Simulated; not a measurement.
**A failed many-body run on Mg2Si (Fm-3m)**

Aim: the G0W0 gap of Mg2Si (Fm-3m). The first input has a fault.

Main program and level: unnamed code; G0W0 on PBE, plane waves, PAW; PAW set soft_1.

## (1) The structure

The structure is cubic, space group Fm-3m (No. 225). Conventional cell: a = 6.350 Å, b = 6.350 Å, c = 6.350 Å, α = 90.00°, β = 90.00°, γ = 90.00°. Nearest to Mg lie 4 Si at 2.75 Å. Si has 8 Mg at 2.75 Å nearest. Farther neighbours are not listed.

The cell and positions come from the Crystallography Open Database and are kept as given unless a step says otherwise.

## (2) First try

The input, input.yaml:

```yaml
crystal:
  lattice:
    - [0.0, 3.175, 3.175]
    - [3.175, 0.0, 3.175]
    - [3.175, 3.175, 0.0]
  atoms:
    - { symbol: Mg, position: [0.25, 0.25, 0.25] }
    - { symbol: Mg, position: [0.75, 0.75, 0.75] }
    - { symbol: Si, position: [0.0, 0.0, 0.0] }
kpoints:
  mp_grid: { grid: [4, 4, 4] }
hamiltonian:
  xc: pbe
  pseudopotentials: { kind: paw, paw: { folder: soft_1 } }
scf:
  occupations: { method: fixed }
gw:
  n_empty_bands: 104
  ecut_chi: 10
  qp_bands: [v2, c2]
  qp_kpoints: band_edges
  screening: { model: contour_deformation }
```

Started as:

```
$ dft run input.yaml --threads 3 --pin off --max-ram 92160MiB --backend cuda --events-out ev --progress --plain --runs-dir out --devices 1 --max-vram 13GiB
```

Numbers of over 12 decimals in the logs are rounded to 6 here.

The log of the run:

```text
GPUs: using 1 of 1 available (devices: 1).
Engine: dft, x86_64-unknown-linux-gnu
Pseudopotentials: kind: paw
Pseudopotential: Mg, paw, valence charge 10, recommended cutoff 420 eV (normal), soft_1/Mg.paw
Pseudopotential: Si, paw, valence charge 4, recommended cutoff 420 eV (normal), soft_1/Si.paw
Functional definition: PBE
  parameter kappa = 0.804
  parameter beta = 0.066725
  exchange = pbe_x(kappa = kappa, mu = beta*pi^2/3)
  correlation = pbe_c(beta = beta)
device memory: the entry about to start is reckoned to put 0.9 GiB on a device that reports 47.4 GiB free (of which the cap on the GPU budget leaves the run 13.0 GiB)
GPU FFT provider: cuFFT
GPU libraries: cuBLAS 13.8.2, cuFFT 12.4.0, cuSOLVER 12.3.4
Crystal: 3 atoms, lattice volume = 64.012 Å³
Basis set: ecut = 420 eV, 1243 PW (Γ)
Bands: 16, of which v1, the nominal top of the filled ones, is band 12 counted from 1 (11 counted from 0)
Symmetry: 48 space group operations
Space group: Fm-3m (ITA 225), of the structure as read, at distance tolerance 4.0e-5 Å
k-points: 8 of 64
Non-local potential: Mg, projectors of the file, l = 0: 3, l = 1: 2, l = 2: 1
Non-local potential: Si, projectors of the file, l = 0: 2, l = 1: 2, l = 2: 1
PAW form: soft (Blöchl's): semilocal exchange-correlation on the pseudo side does not see the compensation charge
PAW one-centre angular grid: Mg, 110 points (default); XC on 64 Gauss nodes
PAW one-centre angular grid: Si, 110 points (default); XC on 64 Gauss nodes
Initial density: superposition of atomic densities (chi_scale 0.1, normalization cell, long waves kept (reshape's long-wave potential 0.00 eV rms))
Initial wavefunctions: pseudopotential atomic-orbital guess
GPU buffer pool allocated for 32768 grid points (all kernels)
GPU transforms: local potential and band sums: pruned to the plane-wave sphere, on 30×30×30
Functional: x = pbe(κ = 0.804, μ = 0.219515), c = pbe(β = 0.066725)
SCF iter   1: F=—  HF=-4484.056944 eV  |F-HF|=—  |Δ(HF+E_count)|=         —  Δρ=3.04e-2  dr2=1.28e0  ethr=3.10e-3  ⟨swp⟩=4.8  Hψ=598  notcnv=0  defer=9
preconditioner: auto → none  [insulator: Δε(μ)=0.754 eV  Ē_g=7.249 eV  n_scr=14 (ndim 8)  ℏωp=13.1 eV  f_vac=0.000  ε∞_Penn≈4.3]
SCF iter   2: F=—  HF=-4483.724623 eV  |F-HF|=—  |Δ(HF+E_count)|=   3.32e-1  Δρ=1.12e-2  dr2=6.98e-2  ethr=3.10e-3  ⟨swp⟩=3.0  Hψ=262  notcnv=0  defer=9
SCF iter   3: F=—  HF=-4483.729608 eV  |F-HF|=—  |Δ(HF+E_count)|=   4.99e-3  Δρ=4.97e-3  dr2=1.47e-2  ethr=2.91e-4  ⟨swp⟩=2.0  Hψ=149  notcnv=0  defer=11
SCF iter   4: F=—  HF=-4483.732590 eV  |F-HF|=—  |Δ(HF+E_count)|=   2.98e-3  Δρ=2.12e-4  dr2=2.41e-5  ethr=6.12e-5  ⟨swp⟩=2.0  Hψ=177  notcnv=0  defer=11
SCF iter   5: F=—  HF=-4483.732609 eV  |F-HF|=—  |Δ(HF+E_count)|=   1.88e-5  Δρ=5.99e-5  dr2=1.03e-6  ethr=1.01e-7  ⟨swp⟩=2.8  Hψ=221  notcnv=0  defer=7
SCF iter   6: F=-4483.732610 eV  HF=-4483.732610 eV  |F-HF|=3.00e-8  |Δ(HF+E_count)|=   1.61e-6  Δρ=5.39e-6  dr2=4.19e-8  ethr=4.17e-10  ⟨swp⟩=5.9  Hψ=553  notcnv=0
SCF 1 converged in 6 iterations: F = -4483.732610 eV  dr2 = 4.19e-8
[...]
device memory: the entry about to start is reckoned to put 1.3 GiB on a device that reports 41.3 GiB free (of which the cap on the GPU budget leaves the run 13.0 GiB)
NSCF: frozen V_eff on 8 k-points
[...]
device memory: the entry about to start is reckoned to put 2.5 GiB on a device that reports 41.3 GiB free (of which the cap on the GPU budget leaves the run 13.0 GiB)
NSCF: frozen V_eff on 8 k-points
G₀W₀ screening: q 1/8
[... further progress lines ...]
device memory: the entry about to start is reckoned to put 0.3 GiB on a device that reports 47.6 GiB free (of which the cap on the GPU budget leaves the run 13.0 GiB)
NSCF: frozen V_eff on 1 k-points
SCF converged after 6 iterations
Free energy (F): -4483.732610 eV
Harris-Foulkes:  -4483.732610 eV  (|F-HF|=3.00e-8)
Internal energy: -4483.732610 eV  (E = F + TS)
E sigma→0 (E₀):  -4483.732610 eV
Fermi energy:    5.902949 eV
--- Per-component energies (eV) ---
  E_band       = -704.778922
  E_kinetic    = 179.958247
  E_local      = -3583.470323  (includes V_loc(G=0)·N_el)
  E_nonlocal   = 412.903278
  E_hartree    = 1245.311179
  E_xc         = -109.015791
  E_vxc        = -115.592259  (∫ρ·V_xc dr)
  E_paw        = -1113.956554  (= ΣΔE_a)
  E_vpaw       = -89.197771  (= ΣTr[D̂ρ^β])
  E_aug_tail   = -0.000258  (compensation charges beyond the density's cutoff)
  E_ewald      = -1515.462388
  E_smearing   = -0.000000  (= −TS)
  E_closure    = 0.000000  (closes the sum)
  Σ components = -4483.732610   (vs F -4483.732610, Δ=0.00e0)
--- Band table (eV; the first three rows and the last of 8) ---
  k-point 0: bands = [... 8 lower, -3.2172, 5.9029, 5.9029, 5.9029, 7.7768, 8.4412, 8.4412, 8.4412]
  k-point 1: bands = [... 8 lower, -2.6729, 3.1041, 5.4687, 5.4687, 7.5435, 8.8918, 8.8918, 10.7283]
  k-point 2: bands = [... 8 lower, -1.7749, 1.1233, 5.1979, 5.1979, 7.1446, 8.4238, 8.4238, 10.8767]
  k-point 7: bands = [... 8 lower, -1.1608, 2.2850, 2.2850, 3.2297, 8.5549, 9.4445, 9.4445, 9.7782]
--- G₀W₀: contour deformation, 9 samples at zero and on the imaginary axis and 1 off it, 64 q-points, 104 empty bands' worth ---
  eigenvalues of the whole cell's RPA ε∞ on this k-mesh (on a slab, of 1 + 4πα/V) = 32.1874, 32.1874, 32.1874; static W/v taken at q = 0 is 0.031068
  bands read: the sum over 116 bands ends inside a degenerate multiplet in 1 slot, whose members it reads at an even weight; the widest, k=2: bands 116 to 117 (counted from 1) at 1/2 each
  gw.qp_kpoints: band_edges: 6 of 8 stored k-points solved, in 1 pass; an edge of the gap read off the rows below is read off those points alone
    valence top: of the k-points left out ik 5 came nearest to being solved in a further pass, in band 12 (counted from 1, as in the quasiparticle table): it holds the edge there only if its correction is more favourable than any solved in that band by at least 0.810 eV; those differ by 0.179 eV
    conduction bottom: of the k-points left out ik 5 came nearest to being solved in a further pass, in band 13 (counted from 1, as in the quasiparticle table): it holds the edge there only if its correction is more favourable than any solved in that band by at least 1.603 eV; those differ by 0.420 eV
    ik  band        ε_KS         Σx   Σc(E_QP)       V_xc       Z   E_QP_lin       E_QP  E_QP is
     0    11      5.9029   -12.5918     1.6362   -11.3255  0.7822     6.2707     6.2730  root
     0    12      5.9029   -12.5918     1.6362   -11.3255  0.7822     6.2707     6.2730  root
     0    13      7.7768    -6.9792    -3.5265   -11.1579  0.7791     8.4365     8.4289  root
     0    14      8.4412    -5.8124    -3.3501    -9.8250  0.7714     9.1108     9.1038  root
     1    11      5.4687   -12.6045     1.7467   -11.1918  0.7771     5.8014     5.8027  root
     1    12      5.4687   -12.6045     1.7467   -11.1918  0.7771     5.8014     5.8027  root
     1    13      7.5435    -6.5995    -3.2923   -10.6018  0.7786     8.2612     8.2535  root
     1    14      8.8918    -5.3999    -3.5289    -9.5774  0.7691     9.5471     9.5404  root
     2    11      5.1979   -12.7990     1.9056   -11.2044  0.7733     5.5075     5.5088  root
     2    12      5.1979   -12.7990     1.9056   -11.2044  0.7733     5.5075     5.5088  root
     2    13      7.1446    -6.8594    -3.1750   -10.7725  0.7824     7.8907     7.8827  root
     2    14      8.4238    -4.9798    -3.4667    -9.0215  0.7714     9.0028     8.9988  root
     3    11      4.6408   -12.5696     2.0346   -10.7811  0.7635     4.8859     4.8869  root
     3    12      4.6408   -12.5696     2.0346   -10.7811  0.7635     4.8859     4.8869  root
[...]
4    14      9.0369    -5.5783    -3.5794    -9.8159  0.7709     9.7012     9.6952  root
     6    11      3.9486   -12.8670     2.3922   -10.6662  0.7538     4.1395     4.1400  root
     6    12      3.9486   -12.8670     2.3922   -10.6662  0.7538     4.1395     4.1400  root
     6    13      6.0763    -4.7740    -3.0070    -8.0995  0.7842     6.3959     6.3948  root
     6    14      6.2799    -6.2914    -2.8720    -9.8326  0.7843     6.9543     6.9492  root
```

It took 11 s on 1 × NVIDIA H100 80GB HBM3 (shared by 6 runs) with 3 threads of AMD EPYC 7R13 (Zen 3), shared host; peak memory 1 GiB; 11 s of CPU time.

In the SCF lines HF is the Harris–Foulkes energy and dr2 the Hartree energy of the density residual, in eV; the loop may stop once dr2 is under the threshold and the program's other checks hold. Hψ counts applications of the Hamiltonian.

**What went wrong?**

The run ended normally, though the input holds a fault or crude settings.

The fault: screening cutoff of 10 eV. Nearly all local fields and short-range correlation are left out.

It printed a gap of 0.12 eV, which is an artefact of the settings.

## (3) A better input

G0W0 replaces the xc potential by the self-energy, built once from these orbitals. Only a window of levels is corrected, while the sums run over the empty bands that the input names. This step takes PAW set soft_1 files.

input.yaml: that of step 2 with these lines changed.

```diff
@@ -17,4 +17,4 @@
 gw:
-  n_empty_bands: 104
-  ecut_chi: 10
+  n_empty_bands: 191
+  ecut_chi: 120
   qp_bands: [v2, c2]
```

The log of the run:

```text
GPUs: using 1 of 1 available (devices: 1).
[...]
GPU FFT provider: cuFFT
GPU libraries: cuBLAS 13.8.2, cuFFT 12.4.0, cuSOLVER 12.3.4
Crystal: 3 atoms, lattice volume = 64.012 Å³
Basis set: ecut = 420 eV, 1243 PW (Γ)
Bands: 16, of which v1, the nominal top of the filled ones, is band 12 counted from 1 (11 counted from 0)
[... 1 set-up line as in the run before ...]
[...]
k-points: 8 of 64
[...]
GPU buffer pool allocated for 32768 grid points (all kernels)
[...]
SCF iter   1: F=—  HF=-4484.056944 eV  |F-HF|=—  |Δ(HF+E_count)|=         —  Δρ=3.04e-2  dr2=1.28e0  ethr=3.10e-3  ⟨swp⟩=4.8  Hψ=598  notcnv=0  defer=9
[...]
SCF iter   6: F=-4483.732610 eV  HF=-4483.732610 eV  |F-HF|=3.00e-8  |Δ(HF+E_count)|=   1.61e-6  Δρ=5.39e-6  dr2=4.19e-8  ethr=4.17e-10  ⟨swp⟩=5.9  Hψ=553  notcnv=0
SCF 1 converged in 6 iterations: F = -4483.732610 eV  dr2 = 4.19e-8
[...]
0    11      5.9029   -12.5918     0.8042   -11.3255  0.7412     5.4390     5.4410  root
     0    12      5.9029   -12.5918     0.8042   -11.3255  0.7412     5.4390     5.4410  root
     0    13      7.7768    -6.9792    -4.1558   -11.1579  0.7499     7.7998     7.7997  root
     0    14      8.4412    -5.8124    -4.0147    -9.8250  0.7439     8.4391     8.4391  root
     1    11      5.4687   -12.6045     0.9466   -11.1918  0.7388     5.0000     5.0026  root
     1    12      5.4687   -12.6045     0.9466   -11.1918  0.7388     5.0000     5.0026  root
     1    13      7.5435    -6.5995    -3.9730   -10.6018  0.7503     7.5728     7.5728  root
     1    14      8.8918    -5.3999    -4.1973    -9.5774  0.7421     8.8720     8.8720  root
[...]
6    11      3.9486   -12.8670     1.6933   -10.6662  0.7209     3.4360     3.4411  root
     6    12      3.9486   -12.8670     1.6933   -10.6662  0.7209     3.4360     3.4411  root
     6    13      6.0763    -4.7740    -3.4572    -8.0995  0.7639     5.9448     5.9446  root
     6    14      6.2799    -6.2914    -3.5392    -9.8326  0.7577     6.2820     6.2820  root
[key lines of the parts left out:]
SCF converged after 6 iterations
Free energy (F): -4483.732610 eV
Fermi energy:    5.902949 eV
```

It took 19 s on 1 × NVIDIA H100 80GB HBM3 (shared by 6 runs) with 3 threads; peak memory 1.1 GiB.

This step gave:

```
bands summed                                 : 203
RPA ε∞ on this mesh (eigenvalues)            : 28.22, 28.22, 28.22
plane waves in the screening matrix          : 181
q-points in the mesh                         : 64
G0W0 gap on the mesh                         : 0.5037 eV
k of the valence top                         : 0, 0, 0
k of the conduction bottom                   : 0, -0.5, -0.5
starting gap on the mesh                     : 0.1733 eV
Z at the valence top                         : 0.7412
Z at the conduction bottom                   : 0.7639
least direct G0W0 gap on the computed points : 2.359 eV
```

The gap on the mesh goes from 0.17 eV to 0.50 eV, a correction of +0.33 eV. Between the two edge states, bare exchange in place of the xc potential would open the gap by 4.59 eV, and correlation takes back 4.26 eV.

## (4) Summary of results

```yaml
first_try: converged after 11 s
better_run: G0W0 gap on the mesh 0.50 eV (4×4×4 mesh, 191 empty bands, screening to 120 eV, PAW set soft_1 files)
```

In words: The second run differs in: empty bands and screening cutoff (eV). Bands and cutoff are finite, so the gap is not at the basis limit. The miss can reach some tenths of an eV and take either sign; the mesh is an error of its own. The 4×4×4 mesh is coarse for this cell (its supercell is 18 Å along the shortest edge). The RPA ε∞ on it, from the PBE start, is 28.22; such meshes misread the long-range screening, most where the gap is narrow. The RPA ε∞ on this mesh reaches over 25; with a narrow direct gap a coarse mesh can overstate it, and the correction is then too small.

[Paths, hosts, dates, memory and timing lines, banners, echoed tables and standing remarks are left out of the program output.]

[Logs are printed without paths, hosts, clocks, repeated set-up lines and the standing remarks that a program may print on its own settings, such as how far it seeks lower states.]

[Runs of the session that timed out or met a known fault of the program may be left out.]

[Cells called generated may have been cut or substituted from an entry of the Crystallography Open Database or the Materials Project.]

[Hosts, paths, dates, database ids (printed as entryN), source tags and the programs' standing remarks are cut or masked in the printed files.]
